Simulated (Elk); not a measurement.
# EuCd2P2: moments or none, part 2 of 2

Aim: find out whether EuCd2P2 carries moments when they start parallel, and what they gain.

Elk 11.2.3 (patched build); PBE; all-electron APW+lo, Dirac cores, scalar-relativistic bands.

So far. Step 2 (Run 1 (ferro +)): After 23 cycles the largest moment stands at 6.83 μB.

**3. Start 2: no spin polarisation**

A run without seeds gives the energy of the state without moments.

elk.in

```
tasks
  0

xctype
  20

epsengy
  1e-05

maxscl
  100

rgkmax
  7.0

nempty
  12

swidth
  0.003

lmaxi
  3

sppath
  './'

avec
  8.20089841623 0.00000000000 0.00000000000
  -4.10044920812 7.10218636227 0.00000000000
  0.00000000000 0.00000000000 13.47869253067

atoms
  3
  'Eu.in'
  1
  0.0000000000 0.0000000000 0.0000000000   0.000000 0.000000 0.000000
  'Cd.in'
  2
  0.6666666700 0.3333333300 0.3615911800   0.000000 0.000000 0.000000
  0.3333333300 0.6666666700 0.6384088200   0.000000 0.000000 0.000000
  'P.in'
  2
  0.6666666700 0.3333333300 0.7529723400   0.000000 0.000000 0.000000
  0.3333333300 0.6666666700 0.2470276600   0.000000 0.000000 0.000000

ngridk
  6 6 6
```

The run is started by

```bash
OMP_NUM_THREADS=2 elk
```

Numbers of over 12 decimals in the logs are rounded to 6 here.

The program printed:

```text
Warning(gndstate): core states of species 2 leak from the muffin-tin :   0.2433928031E-03
Warning(gndstate): core states of species 3 leak from the muffin-tin :   0.3090364757E-03

--- INFO.OUT ---
┌─────────────────────────┐
│ Elk code version 11.2.3 │
└─────────────────────────┘

All units are atomic (Hartree, Bohr, etc.)

┌─────────────────────────────────────────────────┐
│ Ground-state run starting from atomic densities │
└─────────────────────────────────────────────────┘

Lattice vectors :
   8.200898416       0.000000000       0.000000000
  -4.100449208       7.102186362       0.000000000
   0.000000000       0.000000000       13.47869253

Species : 1 (Eu)
 parameters loaded from : Eu.in
 name : europium
 nuclear charge    :   -63.00000000
 electronic charge :    63.00000000
 atomic mass :    277013.4259
 muffin-tin radius :    2.800000000
 number of radial points in muffin-tin :   1393
 inner part over the whole radius :   0.9899008687E-02
 number on inner part of muffin-tin    :    997
 approximate nuclear radius :   0.9548609764E-04
 number of mesh points to nuclear radius :    510
 atomic positions (lattice), magnetic fields (Cartesian) :
  1 :   0.00000000  0.00000000  0.00000000    0.00000000  0.00000000  0.00000000

Species : 2 (Cd)
 parameters loaded from : Cd.in
 name : cadmium
 nuclear charge    :   -48.00000000
 electronic charge :    48.00000000
 atomic mass :    204912.7176
 muffin-tin radius :    2.600000000
 number of radial points in muffin-tin :   1193
 inner part over the whole radius :   0.9972693929E-02
 number on inner part of muffin-tin    :    850
 approximate nuclear radius :   0.8708852602E-04
 number of mesh points to nuclear radius :    426
 atomic positions (lattice), magnetic fields (Cartesian) :
  1 :  -0.33333333  0.33333333  0.36159118    0.00000000  0.00000000  0.00000000
  2 :   0.33333333 -0.33333333 -0.36159118    0.00000000  0.00000000  0.00000000

Species : 3 (P)
 parameters loaded from : P.in
 name : phosphorus
 nuclear charge    :   -15.00000000
 electronic charge :    15.00000000
 atomic mass :    56461.71230
 muffin-tin radius :    2.200000000
 number of radial points in muffin-tin :    793
 inner part over the whole radius :   0.9987340520E-02
 number on inner part of muffin-tin    :    554
 approximate nuclear radius :   0.6081821256E-04
 number of mesh points to nuclear radius :    248
 atomic positions (lattice), magnetic fields (Cartesian) :
  1 :  -0.33333333  0.33333333 -0.24702766    0.00000000  0.00000000  0.00000000
  2 :   0.33333333 -0.33333333  0.24702766    0.00000000  0.00000000  0.00000000

Total number of atoms per unit cell :    5
Total muffin-tin volume :    328.4011521
 ratio of muffin-tin to unit cell volume :   0.4183149723

Spin treatment :
 spin-unpolarised

Number of Bravais lattice symmetries :   24
Number of crystal symmetries         :   12
Crystal has inversion symmetry
Real symmetric eigensolver will be used

k-point grid :      6     6     6
k-point offset :    0.000000000       0.000000000       0.000000000
k-point set is reduced with full crystal symmetry group
Total number of k-points :       34

Muffin-tin radius times maximum |G+k| :    7.000000000
 using average radius
Maximum |G+k| for APW functions       :    2.822580645
Maximum (1/2)|G+k|²                   :    3.983480749
Maximum |G| for potential and density :    12.00000000
Constant for pseudocharge density :    8
 order of it for each species :   15  15  15
 order of it for pair densities of each species (exact exchange by exxq0 0: 15) :   12  11   6
Radial integration step length :    1

G-vector grid sizes :     32    32    54
Number of G-vectors :    22959

Maximum angular momentum used for
 APW functions            :    8
 outer part of muffin-tin :    6
 inner part of muffin-tin :    3

Number of empty states         :     60
Total number of valence states :     92
Total number of core states    :    126

Third-order local-orbitals added for an l without core states : T
Total number of local-orbitals :     78

Exchange-correlation functional :     20     0     0
 Perdew-Burke-Ernzerhof, Phys. Rev. Lett. 77, 3865 (1996)
 gradient requirement :    1
 generalised gradient approximation (GGA)

Smearing type :    3
 Fermi-Dirac
Smearing width :   0.3000000000E-02
Effective electronic temperature (K) :    947.3250744

Mixing type :    3
 Broyden mixing, J. Phys. A: Math. Gen. 17, L317 (1984)

Kohn-Sham potential initialised from atomic data

┌──────────────────────────────┐
│ Self-consistent loop started │
└──────────────────────────────┘

┌─────────────────┐
│ Loop number : 1 │
└─────────────────┘

Energies :
 Fermi                       :     0.201652
 sum of occupied eigenvalues :     -13791.876033598
 electron kinetic            :      24129.874652359
 core electron kinetic       :      23651.036980255
 Coulomb                     :     -46255.557125080
 Coulomb potential           :     -37377.421989767
 nuclear-nuclear             :     -2174.9700568355
 electron-nuclear            :     -50828.040690395
 Hartree                     :      6747.4536221506
 Madelung                    :     -27566.846130197
 xc potential                :     -544.32869619046
 exchange                    :     -582.59802583910
 correlation                 :     -9.859143
 electron entropic           :    -0.82693021580613E-02
 total energy                :     -22718.147910372

Density of states at Fermi energy :    267.4767279
 (states/Hartree/unit cell)

Estimated indirect band gap :   0.6149601075E-03
 from k-point 11 to k-point 19
Estimated direct band gap   :   0.1974774354E-02
 at k-point 19

Charges :
 core                        :    126.0000000
 valence                     :    63.00000000
 interstitial                :    10.47584608
 muffin-tins (core leakage)
  species : 1 (Eu)
   atom 1                    :    56.58939871     (  0.1909653266E-04)
  species : 2 (Cd)
   atom 1                    :    46.88400984     (  0.2569529798E-03)
   atom 2                    :    46.88400984     (  0.2569529798E-03)
  species : 3 (P)
   atom 1                    :    14.08336777     (  0.3069568091E-03)
   atom 2                    :    14.08336777     (  0.3069568091E-03)
 total in muffin-tins        :    178.5241539
 total calculated charge     :    188.9977431
 total charge                :    189.0000000
 error                       :   0.2256913978E-02

[... earlier loops left out ...]

┌──────────────────┐
│ Loop number : 27 │
└──────────────────┘

Energies :
 Fermi                       :     0.242582
 sum of occupied eigenvalues :     -13781.520374534
 electron kinetic            :      24221.157755005
 core electron kinetic       :      23648.995192211
 Coulomb                     :     -46350.493368440
 Coulomb potential           :     -37220.910714620
 nuclear-nuclear             :     -2174.9700568355
 electron-nuclear            :     -51174.733171701
 Hartree                     :      6999.2098600967
 Madelung                    :     -27740.038011130
 xc potential                :     -781.76741491901
 exchange                    :     -589.27856128396
 correlation                 :     -9.935963
 electron entropic           :    -0.27012746637304E-01
 total energy                :     -22728.577150197

Density of states at Fermi energy :    1050.512115
 (states/Hartree/unit cell)

Estimated indirect band gap :   0.1409124535E-04
 from k-point 21 to k-point 15
Estimated direct band gap   :   0.2896286447E-03
 at k-point 5

Charges :
 core                        :    126.0000000
 valence                     :    63.00000000
 interstitial                :    8.002512600
 muffin-tins (core leakage)
  species : 1 (Eu)
   atom 1                    :    61.01303154     (  0.1679401950E-04)
  species : 2 (Cd)
   atom 1                    :    46.68482786     (  0.2433928031E-03)
   atom 2                    :    46.68482786     (  0.2433928031E-03)
  species : 3 (P)
   atom 1                    :    13.30740007     (  0.3090364757E-03)
   atom 2                    :    13.30740007     (  0.3090364757E-03)
 total in muffin-tins        :    180.9974874
 total calculated charge     :    188.9983086
 total charge                :    189.0000000
 error                       :   0.1691400872E-02

┌──────────────────────────────┐
│ Self-consistent loop stopped │
└──────────────────────────────┘

Warning : core states of species 2 leak from the muffin-tin :   0.2433928031E-03

Warning : core states of species 3 leak from the muffin-tin :   0.3090364757E-03

Wrote STATE.OUT
```

Run time: 2.5 min. Hardware: 2 threads of Arm Neoverse N1, shared host; peak memory 0.18 GiB.

This step gave:

* density of states at the Fermi level: 38.61 states/eV/cell
* final state: non-magnetic (no spin polarisation)

It lies 6893 meV a seeded atom over the first start.

**4. A faulty input**

An input with a fault is tried, to see how the program answers.

elk.in

```
tasks
  0

xctype
  20

reducebf
  0.6

epsengy
  1e-05

maxscl
  60

rgkmax
  7.0

nempty
  12

swidth
  0.003

lmaxi
  3

spinpol
  .true.

sppath
  './'

avec
  8.20089841623 0.00000000000 0.00000000000
  -4.10044920812 7.10218636227 0.00000000000
  0.00000000000 0.00000000000 13.47869253067

atoms
  3
  'Eu.in'
  1
  0.0000000000 0.0000000000 0.0000000000   0.000000 0.000000 -0.375000
  'Cd.in'
  2
  0.6666666700 0.3333333300 0.3615911800   0.000000 0.000000 0.000000
  0.3333333300 0.6666666700 0.6384088200   0.000000 0.000000 0.000000
  'P.in'
  2
  0.6666666700 0.3333333300 0.7529723400   0.000000 0.000000 0.000000
  0.3333333300 0.6666666700 0.2470276600   0.000000 0.000000 0.000000

ngridk
  0 0 0
```

The run is started by

```bash
OMP_NUM_THREADS=2 elk
```

The program printed:

```text
┌─────────────────────────────────┐
│ Elk code version 11.2.3 started │
└─────────────────────────────────┘

Error(readinput): invalid ngridk : 0 0 0
```

The job ended after 0.02 s (2 threads; peak memory 0.05 GiB).

The program refused the input before any cycle.

The program's message: “Error(readinput): invalid ngridk : 0 0 0”

The fault put into the input: a mesh of zeros.

Each count of the mesh must be at least 1.

**5. Ranking**

These are free energies at a smearing of 0.0816 eV, so its entropy term is in the differences. They are divided by the number of seeded atoms, so that cells of unlike size compare.

Orders:

| start | final state | typed order kept | energy over the lowest (meV a seeded atom) | largest sphere moment (μB) | net moment (μB a primitive cell) | DOS at the Fermi level (states/eV a primitive cell) | mesh matched | CPU time (s) |
| --- | --- | --- | --- | --- | --- | --- | --- | --- |
| ferro + | ferromagnetic | yes | 0 | 6.829 | 6.97 | 0.9908 | yes | 2374 |
| no spin polarisation | non-magnetic | - | 6893 | 0 | 0 | 38.61 | yes | 296.1 |

**6. Spin–orbit coupling**

Orbital moments arise only with spin–orbit coupling, and measured moments hold them.

The run goes on from the saved lowest state, with the moments along the z axis of the cell.

Edit elk.in of step 4 so:

```diff
@@ -1,3 +1,4 @@
 tasks
-  0
+  1
+  15
 
@@ -13,3 +14,3 @@
 maxscl
-  60
+  100
 
@@ -30,2 +31,8 @@
 
+spinorb
+  .true.
+
+cmagz
+  .true.
+
 sppath
@@ -42,3 +49,3 @@
   1
-  0.0000000000 0.0000000000 0.0000000000   0.000000 0.000000 -0.375000
+  0.0000000000 0.0000000000 0.0000000000   0.000000 0.000000 -0.000375
   'Cd.in'
@@ -53,2 +60,2 @@
 ngridk
-  0 0 0
+  6 6 6
```

The run is started by

```bash
OMP_NUM_THREADS=2 elk
```

The program printed:

```text
Warning(gndstate): core states of species 2 leak from the muffin-tin :   0.2432487071E-03
Warning(gndstate): core states of species 3 leak from the muffin-tin :   0.3097375928E-03
Warning(chksvso): spin-orbit splittings by the second variation are low [figures from our tests cut]: local-orbitals by j (lorbdm 7 and 8, zora) mend levels alone

--- INFO.OUT ---
┌─────────────────────────┐
│ Elk code version 11.2.3 │
└─────────────────────────┘

All units are atomic (Hartree, Bohr, etc.)

┌──────────────────────────────────────────┐
│ Ground-state run resuming from STATE.OUT │
└──────────────────────────────────────────┘

Lattice vectors :
   8.200898416       0.000000000       0.000000000
  -4.100449208       7.102186362       0.000000000
   0.000000000       0.000000000       13.47869253

Species : 1 (Eu)
 parameters loaded from : Eu.in
 name : europium
 nuclear charge    :   -63.00000000
 electronic charge :    63.00000000
 atomic mass :    277013.4259
 muffin-tin radius :    2.800000000
 number of radial points in muffin-tin :   1393
 inner part over the whole radius :   0.9899008687E-02
 number on inner part of muffin-tin    :    997
 approximate nuclear radius :   0.9548609764E-04
 number of mesh points to nuclear radius :    510
 atomic positions (lattice), magnetic fields (Cartesian) :
  1 :   0.00000000  0.00000000  0.00000000    0.00000000  0.00000000  0.00000000

Species : 2 (Cd)
 parameters loaded from : Cd.in
 name : cadmium
 nuclear charge    :   -48.00000000
 electronic charge :    48.00000000
 atomic mass :    204912.7176
 muffin-tin radius :    2.600000000
 number of radial points in muffin-tin :   1193
 inner part over the whole radius :   0.9972693929E-02
 number on inner part of muffin-tin    :    850
 approximate nuclear radius :   0.8708852602E-04
 number of mesh points to nuclear radius :    426
 atomic positions (lattice), magnetic fields (Cartesian) :
  1 :  -0.33333333  0.33333333  0.36159118    0.00000000  0.00000000  0.00000000
  2 :   0.33333333 -0.33333333 -0.36159118    0.00000000  0.00000000  0.00000000

Species : 3 (P)
 parameters loaded from : P.in
 name : phosphorus
 nuclear charge    :   -15.00000000
 electronic charge :    15.00000000
 atomic mass :    56461.71230
 muffin-tin radius :    2.200000000
 number of radial points in muffin-tin :    793
 inner part over the whole radius :   0.9987340520E-02
 number on inner part of muffin-tin    :    554
 approximate nuclear radius :   0.6081821256E-04
 number of mesh points to nuclear radius :    248
 atomic positions (lattice), magnetic fields (Cartesian) :
  1 :  -0.33333333  0.33333333 -0.24702766    0.00000000  0.00000000  0.00000000
  2 :   0.33333333 -0.33333333  0.24702766    0.00000000  0.00000000  0.00000000

Total number of atoms per unit cell :    5
Total muffin-tin volume :    328.4011521
 ratio of muffin-tin to unit cell volume :   0.4183149723

Spin treatment :
 spin-polarised
 spin-orbit coupling
 global magnetic field (Cartesian) :    0.000000000       0.000000000       0.000000000
 collinear magnetisation in z-direction

Number of Bravais lattice symmetries :   24
Number of crystal symmetries         :    6
Crystal has inversion symmetry
Real symmetric eigensolver will be used

k-point grid :      6     6     6
k-point offset :    0.000000000       0.000000000       0.000000000
k-point set is reduced with full crystal symmetry group
Total number of k-points :       44

Muffin-tin radius times maximum |G+k| :    7.000000000
 using average radius
Maximum |G+k| for APW functions       :    2.822580645
Maximum (1/2)|G+k|²                   :    3.983480749
Maximum |G| for potential and density :    12.00000000
Constant for pseudocharge density :    8
 order of it for each species :   15  15  15
 order of it for pair densities of each species (exact exchange by exxq0 0: 15) :   12  11   6
Radial integration step length :    1

G-vector grid sizes :     32    32    54
Number of G-vectors :    22959

Maximum angular momentum used for
 APW functions            :    8
 outer part of muffin-tin :    6
 inner part of muffin-tin :    3

Number of empty states         :     60
Total number of valence states :    184
Total number of core states    :    126

Third-order local-orbitals added for an l without core states : T
Total number of local-orbitals :     78

Exchange-correlation functional :     20     0     0
 Perdew-Burke-Ernzerhof, Phys. Rev. Lett. 77, 3865 (1996)
 gradient requirement :    1
 generalised gradient approximation (GGA)

Smearing type :    3
 Fermi-Dirac
Smearing width :   0.3000000000E-02
Effective electronic temperature (K) :    947.3250744

Mixing type :    3
 Broyden mixing, J. Phys. A: Math. Gen. 17, L317 (1984)

Potential read in from STATE.OUT

┌──────────────────────────────┐
│ Self-consistent loop started │
└──────────────────────────────┘

[... earlier loops left out ...]

┌──────────────────┐
│ Loop number : 15 │
└──────────────────┘

Energies :
 Fermi                       :     0.238926
 sum of occupied eigenvalues :     -13778.054083678
 electron kinetic            :      24221.348911363
 core electron kinetic       :      23648.174615296
 Coulomb                     :     -46350.581212069
 Coulomb potential           :     -37217.099489060
 nuclear-nuclear             :     -2174.9700568355
 electron-nuclear            :     -51178.702689142
 Hartree                     :      7003.0915339086
 Madelung                    :     -27742.031467539
 xc potential                :     -781.71431447577
 xc effective B-field        :    -0.589191
 external B-field            :      0.000000
 exchange                    :     -589.70486930272
 correlation                 :     -9.909616
 electron entropic           :    -0.12072134407869E-02
 total energy                :     -22728.847993713
 (external B-field energy excluded from total)

Density of states at Fermi energy :    31.95410599
 (states/Hartree/unit cell)

Estimated indirect band gap :   0.3760248232E-04
 from k-point 23 to k-point 1
Estimated direct band gap   :   0.2926665769E-02
 at k-point 1

Charges :
 core                        :    126.0000000
 valence                     :    63.00000000
 interstitial                :    7.902236643
 muffin-tins (core leakage)
  species : 1 (Eu)
   atom 1                    :    61.09461814     (  0.1820588009E-04)
  species : 2 (Cd)
   atom 1                    :    46.68452185     (  0.2432487071E-03)
   atom 2                    :    46.68452185     (  0.2432487071E-03)
  species : 3 (P)
   atom 1                    :    13.31705076     (  0.3097375928E-03)
   atom 2                    :    13.31705076     (  0.3097375928E-03)
 total in muffin-tins        :    181.0977634
 total calculated charge     :    188.9983167
 total charge                :    189.0000000
 error                       :   0.1683257694E-02

Moments :
 interstitial                :   0.1895246997
 muffin-tins
  species : 1 (Eu)
   atom 1                    :    6.783360372
  species : 2 (Cd)
   atom 1                    :   0.1938893437E-02
   atom 2                    :   0.1938893437E-02
  species : 3 (P)
   atom 1                    :  -0.2585827579E-01
   atom 2                    :  -0.2585827579E-01
 total in muffin-tins        :    6.735521608
 total moment                :    6.925046307

┌──────────────────────────────┐
│ Self-consistent loop stopped │
└──────────────────────────────┘

Warning : core states of species 2 leak from the muffin-tin :   0.2432487071E-03

Warning : core states of species 3 leak from the muffin-tin :   0.3097375928E-03

Wrote STATE.OUT
```

It took 24 min on 2 threads; peak memory 0.37 GiB; 47 min of CPU time.

Spin moment in the muffin-tin sphere by atom:

```
atom  spin moment in the muffin-tin sphere (μB)
 Eu1                                       6.78
 Cd2                                       0.00
 Cd3                                       0.00
  P4                                      -0.03
  P5                                      -0.03
```

Numbers from this step:

- density of states at the Fermi level: 1.174 states/eV/cell
- moment between the spheres: 0.1895 μB
- magnetization: 6.925 μB
- final state: ferromagnetic

Orbital moment <L> in the sphere by atom:

```
atom  x (μB)  y (μB)  z (μB)   size
 Eu1   0.000   0.000  -0.184  0.184
 Cd2   0.000   0.000   0.000  0.000
 Cd3   0.000   0.000   0.000  0.000
  P4   0.000   0.000   0.001  0.001
  P5   0.000   0.000   0.001  0.001
```

**7. What came out**

| Quantity | Value |
| --- | --- |
| lower run | with moments |
| largest site moment | 6.83 μB |
| energy gained by spin polarisation | 6893 meV a seeded atom |
| with spin–orbit coupling: largest spin moment and its orbital moment | 6.78 and -0.184 μB |

In words: The crystal holds moments, up to 6.83 μB, and gains 6893 meV a seeded atom by them. The shell is near half filling, so the orbital moment is small beside the spin. A half-filled f shell should have none: without a U, f states near the Fermi level give this artefact. No antiferromagnetic order was tried, so the session says nothing on how the moments order. The f shell is half filled, so the spin-only picture is fair. Without a U the functional spreads the 4f electrons too much, so the state and its energies are unreliable.

[Logs and program files are shortened in this print: banners, set-up blocks, solver, clock and traceback lines can be left out without a mark of their own.]

[Logs are printed without paths, hosts, clocks, repeated set-up lines and the standing remarks that a program may print on its own settings, such as how far it seeks lower states.]

[Hosts, paths, dates, database ids (printed as entryN), source tags and the programs' standing remarks are cut or masked in the printed files.]

[Where a cell is said to come from a database of computed structures, the database is the Materials Project.]
